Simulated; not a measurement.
# Angle-resolved view of monolayer T-HfTe2, part 2 of 3

Wanted: the bands by layer, the work function or ionisation potential, and valence spectra of monolayer T-HfTe2. Spin–orbit coupling is left out of the bands unless a step names it.

From the literature, measured:
- Band energy, lower Te 5p valence band against Fermi level: -0.57 eV (ARPES; single layer grown by MBE on HOPG; 10 K; Measured in the low-temperature CDW state, relative to the Fermi level rather than the valence band top; passing remark). “Observation of possible excitonic charge density waves and metal-insulator transitions in atomically thin semimetals”, 2024, arxiv:2401.13886.

DFT, LDA, plane-wave PAW, default files, scalar-relativistic.

So far, work function, upper face (eV): step 3 (relaxation) 4.96.

## 4. Layer-resolved bands, DOS and potential

The main run: bands along the zone's path, the projected DOS and the planar potential.

File input.yaml:

```yaml
crystal:
  lattice:
    - [3.781975722, 0.0, 0.0]
    - [-1.890987861, 3.2752870518, 0.0]
    - [0.0, 0.0, 18.4782157384]
  atoms:
    - { symbol: Te, position: [0.3333333333, 0.6666666667, 0.5966400754] }
    - { symbol: Hf, position: [0.0, 0.0, 0.5] }
    - { symbol: Te, position: [0.6666666667, 0.3333333333, 0.4033599246] }
kpoints:
  mp_grid: { grid: [12, 12, 1] }
scf:
  occupations: { method: fermi_dirac, width: 0.05 }
  n_extra_bands: 8
hamiltonian:
  xc: lda
  pseudopotentials: { kind: paw }
output:
  forces: true
  write_potential: true
  volumetric_format: []
  efg: { contact_densities: true }
  dos:
    projected: true
    de: 0.05
    e_range: [-30, 12]
    method: { smearing: { sigma: 0.15, scheme: gaussian } }
  eigenstates:
    kpoints:
      - [0.33333333, 0.33333333, 0.0]
      - [0.31666667, 0.31666667, 0.0]
      - [0.3, 0.3, 0.0]
      - [0.28333333, 0.28333333, 0.0]
      - [0.26666667, 0.26666667, 0.0]
      - [0.25, 0.25, 0.0]
      # [... 40 more points ...]
      - [0.36666667, 0.26666667, 0.0]
      - [0.35, 0.3, 0.0]
    e_range: [-8.0, 4.0]
    unfold:
      supercell_matrix: [[1, 0, 0], [0, 1, 0], [0, 0, 1]]
      layers:
        axis: 3
        edges: [0.189412, 0.429413, 0.452942, 0.547058, 0.570587, 0.810588]
```

Run with:

```console
dft run input.yaml --threads 2 --pin off --max-ram 4096MiB --backend cpu --events-out ev --progress --plain --runs-dir out
```

Numbers of over 12 decimals in the logs are rounded to 6 here.

The log of the run:

```text
[...]
Crystal: 3 atoms, lattice volume = 228.891 Å³
Basis set: ecut = 420 eV, 4477 PW (Γ)
Bands: 37, of which v1, the nominal top of the filled ones, is band 29 counted from 1 (28 counted from 0)
Symmetry: 12 space group operations
[...]
k-points: 19 of 144
[...]
SCF iter   1: F=—  HF=-29133.458423 eV  |F-HF|=—  |Δ(HF+E_count)|=         —  Δρ=2.85e-3  dr2=1.21e-2  ethr=1.77e-3  ⟨swp⟩=8.5  Hψ=3152  notcnv=0  defer=7
[...]
SCF iter   7: F=-29133.455682 eV  HF=-29133.455683 eV  |F-HF|=9.96e-8  |Δ(HF+E_count)|=   6.21e-8  Δρ=3.99e-6  dr2=9.10e-8  ethr=1.72e-10  ⟨swp⟩=16.3  Hψ=5908  notcnv=0
SCF 1 converged in 7 iterations: F = -29133.455682 eV  dr2 = 9.10e-8
[...]
NSCF: frozen V_eff on 48 k-points
[...]
SCF converged after 7 iterations
Free energy (F): -29133.455682 eV
[...]
Internal energy: -29133.449093 eV  (E = F + TS)
E sigma→0 (E₀):  -29133.452388 eV
Entropy (-TS):   -0.006589 eV (-2.196 meV/atom)
Fermi energy:    1.281244 eV
[...]
--- Forces (eV/Å), atoms counted from 1 ---
  atom   1  Te     0.00000000    -0.00000000     0.11140070
  atom   2  Hf     0.00000000     0.00000000     0.00000000
  atom   3  Te    -0.00000000     0.00000000    -0.11140070
  max |Σ_I F_I| component: 1.05e-30 eV/Å
[...]
atom   1  Te V_zz =    -7.577759   η = 0.0000   by run symmetry: allowed
            electrostatic potential = -8639.405123 V   contact ρ = 1462954.908796 e/Å³
  atom   2  Hf V_zz =   -13.915783   η = 0.0000   by run symmetry: allowed
            electrostatic potential = -14165.201308 V   contact ρ = 7500179.747477 e/Å³
  atom   3  Te V_zz =    -7.577759   η = 0.0000   by run symmetry: allowed
            electrostatic potential = -8639.405123 V   contact ρ = 1462954.908796 e/Å³
--- Band table (eV; the first three rows and the last of 19) ---
  k-point 0: bands = [... 25 lower, -0.4969, -0.3380, 2.1575, 2.1575, 2.1800, 2.4115, 2.4115, 5.3823, ... 4 higher]
  k-point 1: bands = [... 25 lower, -0.4704, 0.0370, 1.1661, 1.6215, 2.2066, 2.8355, 2.9355, 5.3230, ... 4 higher]
  k-point 2: bands = [... 25 lower, -0.4249, -0.1915, 0.2729, 1.0786, 2.0145, 3.1341, 3.4300, 4.8049, ... 4 higher]
  k-point 18: bands = [... 25 lower, -2.5462, -1.3508, -0.9241, -0.9241, 3.2299, 3.4762, 3.4762, 5.5543, ... 4 higher]
```

Elapsed: 12 s, on 2 threads of Arm Neoverse V2, shared host; peak memory 0.59 GiB.

Numbers from this step:

```
free energy                                    : -29133.4557 eV
energy at zero smearing                        : -29133.4524 eV
smearing term TS                               : 0.006589 eV
share of occupied states in no projected shell : 0.0052 of the occupied states in the window
DOS at the Fermi level                         : 0.8369 states/eV/cell
work function, upper face                      : 4.958 eV
work function, lower face                      : 4.958 eV
```

A(k,E), total over k along the path and E. Zero: Fermi level.

Ten even steps from '_' (0.01 eV⁻¹) to '@' (5.39 eV⁻¹), each cell a mean:
```
__________..::--::::--++@@++--::..__________________::..____
________________......++++++::::::::..____________::..______
__________________..----..::--::....::::........::..________
________________..::--______::::::......::::::::..__________
______________::--::..______..::..::--::::::::::..__________
__________..::::--==::..____::==----::..........::__________
______..::::::====::::------::::--::::--::......::::________
....::::..--==--------==**++--::==------========--====::....
**++==--====..::....::::..::::....::__....::::----==++++++**
----==**==....::..::..______..::......__..::::::----====----
....::::::--::::::..____________::::::--::::..........--....
..--::....----::__________________..----::..__________..--..
++==------==--::__________________..::::::::::::::::::----++
--::::::::____..::..__________..::::..::..______________::--
....::..__________..::::::::::::________::..________..::::..
________________________..________________..::..::::::..____
____________________________________________......__________
____________________________________________________________
____________________________________________________________
____________________________________________________________
____________________________________________________________
____________________________________________________________
```
Columns: k along the path (Å⁻¹) from 0 to 2.62; rows upwards: E (eV) from -7.7 to 1.19.

A(k,E), top over k along the path and E. Zero: Fermi level.

Ten even steps from '_' (0.00 eV⁻¹) to '@' (1.08 eV⁻¹), each cell a mean:
```
__________....::::::::++@@++::..____________________....____
__________________....**####::..::..______________::..______
__________________..--==..--==::....::::........::..________
________________..--==..____------::....::::::::..__________
____________..--==--::______::--::--============..__________
________..--==--==**--..__..::**++++==::::::::::--__________
______::==----++++----======----==--==++--......::--..______
::::====::==**====--::==**++--::++----==******++++##**--::::
%%%%**==**++::--::..::::..::::....--......::----==++####%%%%
****##@@++..::::..::..______..::..::::__..::------==********
..::==----====::::..____________::::====--::..........==::..
::==--..::====::__________________::==++--............::==::
%%++====++++==::__________________::------==============++%%
++==--==--..__..--::__________..--::..--::..............--++
..::--..__________::----::----::..______::::________..----..
______________________......______________::--::::----..____
____________________________________________..::::..________
____________________________________________________________
____________________________________________________________
____________________________________________________________
____________________________________________________________
____________________________________________________________
```
Columns: k along the path (Å⁻¹) from 0 to 2.62; rows upwards: E (eV) from -7.7 to 1.19.

A(k,E), middle over k along the path and E. Zero: Fermi level.

Values in eV⁻¹, 12 rows by 16 columns, each cell a mean:
```
0.08 0.11 0.23 0.56 0.59 0.64 1.42 0.89 0.57 0.28 0.09 0.06 0.06 0.29 0.40 0.09
0.04 0.04 0.05 0.07 0.13 0.44 0.23 0.42 0.37 0.46 0.56 0.50 0.46 0.30 0.05 0.04
0.03 0.04 0.05 0.16 0.35 0.29 0.09 0.17 0.32 0.38 0.33 0.31 0.29 0.08 0.04 0.03
0.08 0.13 0.25 0.41 0.60 0.58 0.68 0.62 0.60 0.42 0.36 0.26 0.24 0.33 0.12 0.08
0.78 0.60 0.50 0.41 0.37 0.58 0.74 0.71 0.38 0.33 0.34 0.53 0.60 0.64 0.73 0.78
0.23 0.54 0.55 0.35 0.42 0.24 0.07 0.12 0.40 0.36 0.36 0.46 0.46 0.48 0.50 0.23
0.51 0.38 0.50 0.72 0.20 0.06 0.04 0.05 0.09 0.45 0.47 0.23 0.16 0.18 0.27 0.50
0.29 0.28 0.22 0.17 0.44 0.40 0.25 0.32 0.46 0.36 0.31 0.15 0.08 0.08 0.15 0.28
0.04 0.05 0.03 0.03 0.05 0.16 0.31 0.24 0.08 0.03 0.04 0.21 0.25 0.25 0.18 0.05
0.01 0.01 0.01 0.01 0.02 0.02 0.03 0.02 0.02 0.01 0.01 0.03 0.05 0.04 0.02 0.01
0.01 0.01 0.01 0.01 0.01 0.01 0.01 0.01 0.01 0.01 0.01 0.01 0.01 0.01 0.01 0.01
0.01 0.01 0.01 0.01 0.01 0.01 0.01 0.01 0.01 0.01 0.01 0.01 0.01 0.01 0.01 0.01
```
Columns: k along the path (Å⁻¹) from 0 to 2.62; rows upwards: E (eV) from -7.7 to 1.19.

Peaks of A(k,E) at the labelled points: for each region the eleven nearest the zero at most, each over 6 % of that point's highest, and the highest may be left out; weight and spread sum the levels within three half widths or 0.3 eV, so near peaks share levels. Peaks of the spectral function, the first 40 of 41 rows:

```csv
point,weight on,E (eV),A (1/eV),weight near the peak,rms spread of levels (eV)
K,total,-4.32,2.505,1,0
K,total,-3.82,4.474,2,0
K,total,-2.62,2.687,3,0.201
K,total,-2.2,4.521,3,0.201
K,top,-4.32,0.75,0.303,0
K,top,-3.82,1.248,0.555,0
K,top,-2.62,0.979,0.911,0.211
K,top,-2.2,1.201,0.911,0.211
K,middle,-4.32,0.455,0.168,0
K,middle,-3.82,1.104,0.5,0
K,middle,-2.2,1.632,0.823,0.118
Γ,total,-4.8,2.142,1,0
Γ,total,-1.76,5.349,3,0.075
Γ,total,0.9,7.549,5,0.121
Γ,top,-4.8,0.514,0.24,0
Γ,top,-1.7,1.055,0.632,0.079
Γ,top,0.88,2.065,1.066,0.081
Γ,middle,-4.8,0.985,0.461,0
Γ,middle,-1.78,2.364,1.212,0.058
Γ,middle,1.12,3.312,1.948,0.107
M,total,-5.3,2.167,1,0
M,total,-3.9,2.209,1,0
M,total,-2.74,2.339,1,0
M,total,-2.06,2.818,2,0.133
M,total,-1.82,2.785,2,0.133
M,total,-0.7,2.344,1,0
M,total,-0.12,2.309,1,0
M,top,-5.3,0.601,0.277,0
M,top,-3.9,0.773,0.354,0
M,top,-2.74,0.573,0.242,0
M,top,-2.06,0.708,0.53,0.132
M,top,-1.82,0.775,0.53,0.132
M,top,-0.7,0.765,0.34,0
M,top,-0.12,0.406,0.164,0
M,middle,-5.3,0.52,0.24,0
M,middle,-3.9,0.321,0.137,0
M,middle,-2.74,0.948,0.419,0
M,middle,-2.06,0.858,0.606,0.133
M,middle,-1.82,0.853,0.606,0.133
M,middle,-0.7,0.395,0.142,0
```

The DOS has structure finer than the step of the table below, so its rows give means over 1 eV, whole bins alone (the curve runs from -14.4 to 4.88 eV). Peaks (eV: height): total -12.4: 50.4; Hf 4f -12.4: 50.0; Te 5p -3.8: 3.54, -2.6: 2.40, -2.2: 2.90, -1.8: 3.32; Hf 5d 1.0: 1.48, 2.4: 1.71, 3.1: 2.61, 3.7: 1.68; Te 5s -10.7: 3.55.

* holds the states left over by the projection beside any projected weight of its own. The DOS by E, zero at the Fermi level; means over each step; 7 of 8 lines; values in states/eV/cell:

```csv
E (eV),total,Hf 4f,Te 5p,Hf 5d,Te 5s,Hf 6s,Hf 6p*
-13,3.58,3.55,0.00161,7.8e-4,0.0171,0.00303,1.3e-4
-12,11.0,10.4,0.0225,0.00513,0.381,0.154,0.00216
-11,2.96,0.0362,0.0663,0.315,2.40,0.124,0.0189
-10,0.498,0.00657,0.00610,0.0411,0.437,0.00328,0.00421
-9,0,0,0,0,0,0,0
-8,0,0,0,0,0,0,0
-7,0,0,0,0,0,0,0
-6,0.00257,0,0.00153,5.7e-4,2.3e-5,4.3e-4,1.9e-5
-5,0.979,2.0e-4,0.586,0.198,0.0397,0.145,0.00874
-4,2.40,5.6e-4,1.71,0.396,0.109,0.147,0.0432
-3,2.46,8.2e-4,1.67,0.668,0.0510,0.0299,0.0423
-2,3.77,0.00138,2.57,1.02,0.0902,0.0269,0.0597
-1,1.97,0.00148,1.58,0.300,0.0341,0.0125,0.0436
0,0.902,4.2e-4,0.374,0.486,0.0117,0.00716,0.0224
1,1.40,3.7e-4,0.373,0.962,0.00677,0.0104,0.0472
2,2.13,7.3e-4,0.617,1.38,0.00905,0.0333,0.0899
3,2.42,2.2e-4,0.307,1.81,0.0168,0.163,0.123
4,2.72,1.3e-4,0.784,1.05,0.0935,0.211,0.572
```

Sums over each group's atoms; a table of it gives point samples, which can step over narrow peaks. Table of DOS of the group by E, zero at the Fermi level; 7 of 9 lines; values in states/eV:

```csv
E (eV),layer 2: Hf 4f,layer 1: Te 5p,layer 3: Te 5p,layer 2: Hf 5d,layer 1: Te 5s,layer 3: Te 5s,layer 2: Hf 6s
-13,5.7e-4,0,0,0,0,0,0
-12,0.862,0.00926,0.00926,0.00162,0.187,0.187,0.179
-11,0.0413,0.0463,0.0463,0.373,1.39,1.39,0.149
-10,2.1e-4,8.8e-5,8.8e-5,9.4e-4,0.00653,0.00653,4.7e-5
-9,0,0,0,0,0,0,0
-8,0,0,0,0,0,0,0
-7,0,0,0,0,0,0,0
-6,0,0,0,0,0,0,0
-5,1.3e-4,0.261,0.261,0.184,0.0110,0.0110,0.136
-4,7.0e-4,1.03,1.03,0.425,0.0799,0.0799,0.184
-3,0.00106,0.819,0.819,0.671,0.0239,0.0239,0.0329
-2,0.00119,1.22,1.22,1.04,0.0397,0.0397,0.0186
-1,0.00140,0.761,0.761,0.263,0.0157,0.0157,0.0122
0,2.7e-4,0.133,0.133,0.480,0.00908,0.00908,0.0123
1,5.2e-4,0.265,0.265,1.39,0.00391,0.00391,0.0101
2,7.2e-4,0.302,0.302,1.27,0.00523,0.00523,0.0345
3,2.0e-4,0.105,0.105,2.59,0.00328,0.00328,0.303
4,8.2e-5,0.290,0.290,0.703,0.0292,0.0292,0.165
```

This run's widths, added to any smearing of the DOS itself: Gaussian 0.6 eV, Lorentzian 0.05 eV plus 0.08 an eV of depth. Intensity against binding energy, zero at the Fermi level; values in % of the maximum within 13 eV:

```csv
binding energy (eV),21.2 eV,100 eV,1486.7 eV,2984.3 eV,5414.7 eV
-1,1.20,0.253,0.266,0.412,0.751
0,16.4,1.21,1.23,2.92,6.42
1,53.8,2.52,3.69,9.70,23.2
2,99.7,5.38,6.61,17.4,41.0
3,67.4,3.79,4.65,12.0,28.1
4,53.9,3.14,4.11,10.6,25.7
5,21.2,1.80,2.08,4.75,11.0
6,3.29,1.04,1.06,1.54,2.74
7,1.28,1.30,1.27,1.57,2.40
8,0.925,1.95,1.87,2.26,3.41
9,1.16,3.42,3.21,4.05,6.65
10,3.91,8.44,7.45,11.3,23.3
11,7.66,21.8,19.8,27.7,53.0
12,-,76.4,76.0,77.6,82.8
13,-,58.9,59.0,58.8,58.0
14,-,12.9,12.9,13.0,13.3
```

Maxima picked by a test of local sharpness, so broad peaks and shoulders can be missing; peaks within 0.45 eV of a curve's cut are left out. Valence peaks, by row:

```csv
photon energy (eV),binding energy (eV),height (% of the maximum within 13 eV),main shell,its share (%)
21.2,3.7,59.29,Te 5p,71.21
21.2,1.95,100,Te 5p,62.54
100,12.4,100,Hf 4f,98.64
100,2.05,5.391,Hf 5d,59.33
1487,12.4,100,Hf 4f,99.11
1487,1.95,6.625,Te 5p,59.74
2984,12.4,100,Hf 4f,97.14
2984,3.8,11.24,Te 5p,67.2
2984,1.95,17.48,Te 5p,63.79
5415,12.4,100,Hf 4f,90.79
5415,3.8,27.02,Te 5p,70.11
5415,1.95,41.07,Te 5p,68.09
```

[end of part 2 of 3]

[Logs are printed without paths, hosts, clocks, repeated set-up lines and the standing remarks that a program may print on its own settings, such as how far it seeks lower states.]

[Hosts, paths, dates, database ids (printed as entryN), source tags and the programs' standing remarks are cut or masked in the printed files.]

[Maps of the electrostatic potential energy from the program leave out the sawtooth potential of an applied field or a dipole correction, so their vacuum need not be flat; work functions include it.]
